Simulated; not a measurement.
**From J_ij to an ordering temperature, by hand: CrSBr**

Given the computed couplings of CrSBr, work out by hand what they imply, and check the program's own numbers.

Calculated with an electronic-structure code; PBEsol with U = 3.5 eV on Cr d; plane-wave spin-polarised DFT, collinear, default PAW files, exchange couplings from one run's states.

In doubt: couplings from runs with rigid moments are approximate, which bears on exchange couplings and what follows from them.

## Step 1: The structure

It takes space group Pmmn (No. 59, orthorhombic). The conventional cell has a = 3.540 Å, b = 4.755 Å, c = 8.394 Å, α = 90.00°, β = 90.00°, γ = 90.00°. Nearest to Cr lie 4 S at 2.39 to 2.42 Å and 2 Br at 2.51 Å. Nearest to S lie 4 Cr at 2.39 to 2.42 Å. Br has 2 Cr at 2.51 Å nearest. Farther neighbours and most contacts between anions are not listed.

Structure file:

```cif
data_structure
_symmetry_space_group_name_H-M 'P 1'
_symmetry_Int_Tables_number 1
_cell_length_a 3.5405
_cell_length_b 4.7555
_cell_length_c 8.3940
_cell_angle_alpha 90.000
_cell_angle_beta 90.000
_cell_angle_gamma 90.000
_cell_volume 141.33
loop_
_atom_site_label
_atom_site_type_symbol
_atom_site_fract_x
_atom_site_fract_y
_atom_site_fract_z
_atom_site_occupancy
Cr1 Cr 0.50000 0.00000 0.87874 1
Cr2 Cr 0.00000 0.50000 0.12126 1
S3 S 0.50000 0.50000 0.92950 1
S4 S 0.00000 0.00000 0.07050 1
Br5 Br 0.00000 0.00000 0.66596 1
Br6 Br 0.50000 0.50000 0.33404 1
```

## Step 2: Given

input.yaml reads:

```yaml
crystal:
  lattice:
    - [3.54045614, 0.0, 0.0]
    - [0.0, 4.75547185, 0.0]
    - [0.0, 0.0, 8.39404235]
  atoms:
    - { symbol: Cr, position: [0.5, 0.0, 0.8787434], spin: 2.9 }
    - { symbol: Cr, position: [0.0, 0.5, 0.1212566], spin: 2.9 }
    - { symbol: S, position: [0.5, 0.5, 0.92950143] }
    - { symbol: S, position: [0.0, 0.0, 0.07049857] }
    - { symbol: Br, position: [0.0, 0.0, 0.66595786] }
    - { symbol: Br, position: [0.5, 0.5, 0.33404214] }
magnetization:
  spin_polarized: true
kpoints:
  mp_grid: { grid: [8, 6, 4] }
  band_path:
    path:
      - [0.0, 0.0, 0.0]
      - [0.5, 0.0, 0.0]
      - [0.5, 0.5, 0.0]
      - [0.0, 0.5, 0.0]
      - [0.0, 0.0, 0.0]
      - [0.0, 0.0, 0.5]
      - [0.5, 0.0, 0.5]
    npoints: 11
hamiltonian:
  xc: pbesol
  hubbard:
    sites: [{ species: Cr, l: d, u_eff: 3.5, starting_ns: occupation_matrices }]
scf:
  occupations: { method: fermi_dirac, width: 0.1 }
  lower_state_search: "off"
output:
  write_bands: true
  eigenstates:
    nscf_kmesh: { grid: [8, 6, 4] }
    top_band: c54
    exchange_couplings: { magnetic: [{ species: Cr }] }
checkpoint:
  read: ground.run
```

On the command line:

```console
> dft run input.yaml --threads 4 --pin off --max-ram 15360MiB --backend cpu --events-out ev --progress --plain --runs-dir out
```

Numbers of over 12 decimals in the logs are rounded to 6 here.

The log of the run:

```text
[...]
k-point 0 ↑: bands = [... 23 lower, 2.8845, 3.3736, 3.7121, 4.3311, 4.5865, 4.8516, 5.0687, 5.7034, ... 6 higher]
  k-point 1 ↑: bands = [... 23 lower, 3.0381, 3.4172, 3.6199, 4.1543, 4.6983, 4.8002, 5.0253, 5.5975, ... 6 higher]
  k-point 2 ↑: bands = [... 23 lower, 3.2066, 3.4626, 3.5349, 3.9236, 4.7472, 4.8642, 4.9176, 5.5467, ... 6 higher]
  k-point 59 ↓: bands = [... 23 lower, 3.8024, 8.4063, 8.4063, 8.8125, 8.8125, 9.0694, 9.0694, 9.5859, ... 6 higher]
Occupation matrices written to <dir>
[key lines of the parts left out:]
SCF converged after 12 iterations
Magnetization: 6.0010 μB (30.0005 up, 23.9995 down)
Free energy (F): -13941.369549 eV
Fermi energy:    5.269920 eV
```

It took 3.5 min on 4 threads of Arm Neoverse V2, shared host; peak memory 1.9 GiB.

This run about the ferromagnetic state, at constrained moments, gave the couplings below. The convention is E = −Σ J_ij e_i·e_j over ordered pairs of unit vectors, so every pair counts twice and J > 0 favours parallel moments. The Cr atoms that carry the moments see the same couplings, so one of them stands for all; s is +1 for neighbours whose moment is parallel in this state and −1 for opposed ones.

| distance (Å) | neighbours z | s | J (meV) |
| --- | --- | --- | --- |
| 3.54 | 2 | +1 | 8.59 |
| 3.60 | 4 | +1 | 7.86 |
| 4.76 | 2 | +1 | 2.78 |

Shells beyond 4.76 Å are left out: from this cut on the running sum stays, over the next shells, within 2.5 % of the sum out to 11.9 Å, so closeness to the program's value is partly built in; the exercise shows the formula.

## Step 3: The molecular field

Replace the neighbours of one spin by their thermal mean, ⟨e_j⟩ = s_j m ẑ. Since each pair enters the energy twice, the spin feels E = −h e_z with h = 2 J₀ m and J₀ = Σ z s J. A classical unit vector in this field has m = L(h/k_BT), and the Langevin function starts as L(x) ≈ x/3. A solution with m ≠ 0 first appears where 2 J₀/(3 k_BT) = 1.

| distance (Å) | z × s × J | term (meV) | running J₀ (meV) | 2 J₀/3k_B (K) |
| --- | --- | --- | --- | --- |
| 3.54 | 2 × (+1) × (8.59) | 17.2 | 17.2 | 133 |
| 3.60 | 4 × (+1) × (7.86) | 31.4 | 48.6 | 376 |
| 4.76 | 2 × (+1) × (2.78) | 5.56 | 54.2 | 419 |

With k_B = 0.08617 meV/K: T = 2 × 54.18 / (3 × 0.08617) = 419 K. The program, summing all shells, gives 416 K.

## Step 4: A check against total energies

The energy of a collinear order is −Σ z s J a spin, with the signs s of that order. Summed by program over every pair out to 11.9 Å, against the free energies of self-consistent runs at a smearing of 0.1 eV (meV a magnetic atom, above «ferro ++»; q in fractions of the reciprocal vectors of the smallest cell):

| typed order | from the couplings | self-consistent | largest moment (μB) |
| --- | --- | --- | --- |
| antiferro q=(0,1/2,0) +−+− | 43.5 | 41.4 | 2.94 |
| antiferro q=(1/2,0,0) +−+− | 66.8 | 64.6 | 2.89 |
| antiferro +− | 67.2 | 65.8 | 2.90 |
| antiferro q=(1/2,1/2,0) +−+− | 79.2 | 72.7 | 2.90 |

## Step 5: Summary of results

```yaml
j0_from_the_table: 54.2 meV
mean_field_temperature_by_hand: 419 K
mean_field_temperature_of_the_program: 416 K
```

What this shows: The table gives J₀ = 54.2 meV and a mean-field temperature of 419 K, 0.71 % from the program's value. Summed by distance, the neighbours at 3.60 Å support the order most, with 31.4 meV. The couplings miss the energies of the other orders by up to 9 %; leaving out the last 1 Å of pairs moves the sums by under 0.01 meV. Couplings as large as those listed do not join the spins in all three directions, so the real order hangs on weaker ones, and an isotropic model of layers or chains alone would not order above 0 K. Fluctuations lower the estimate: 179 K by Tyablikov, against 416 K in mean field. The measured 132 K (Neel temperature; “Optical markers of magnetic phase transition in CrSBr” (2023, arxiv:2303.17926)) is not set against the computed temperatures: the state computed is of another kind than the measured one, or its couplings lead away from it.

What this leaves open: In sibling runs with other settings (the Hubbard U, the kind of rotation, the functional and Hund's J; 1 of 7 at rigid moments) the mean-field temperature, where this order stays the lowest by its couplings, runs from 305 to 418 K. This exercise is set only for crystals whose listed pairs give the program's mean-field value within 4 %, so that agreement is no test of the method. Temperatures are for classical spins of fixed length. The cell is a computed entry of a database, at its computed volume; whether it is the phase that this substance takes at low temperature was not checked, so the results belong to this structure alone. Left out of this account: 10 Monte Carlo runs that failed a check (kept pairs that miss the full mean field or do not join the spins in all directions, a cold end out of equilibrium, or a doubtful anisotropy). The program's own search for lower states was off in the run that this rests on.

[Logs and program files are shortened in this print: banners, set-up blocks, solver, clock and traceback lines can be left out without a mark of their own.]

[Logs are printed without paths, hosts, clocks, repeated set-up lines and the standing remarks that a program may print on its own settings, such as how far it seeks lower states.]

[Hosts, paths, dates, database ids (printed as entryN), source tags and the programs' standing remarks are cut or masked in the printed files.]

[Where a cell is said to come from a database of computed structures, the database is the Materials Project.]
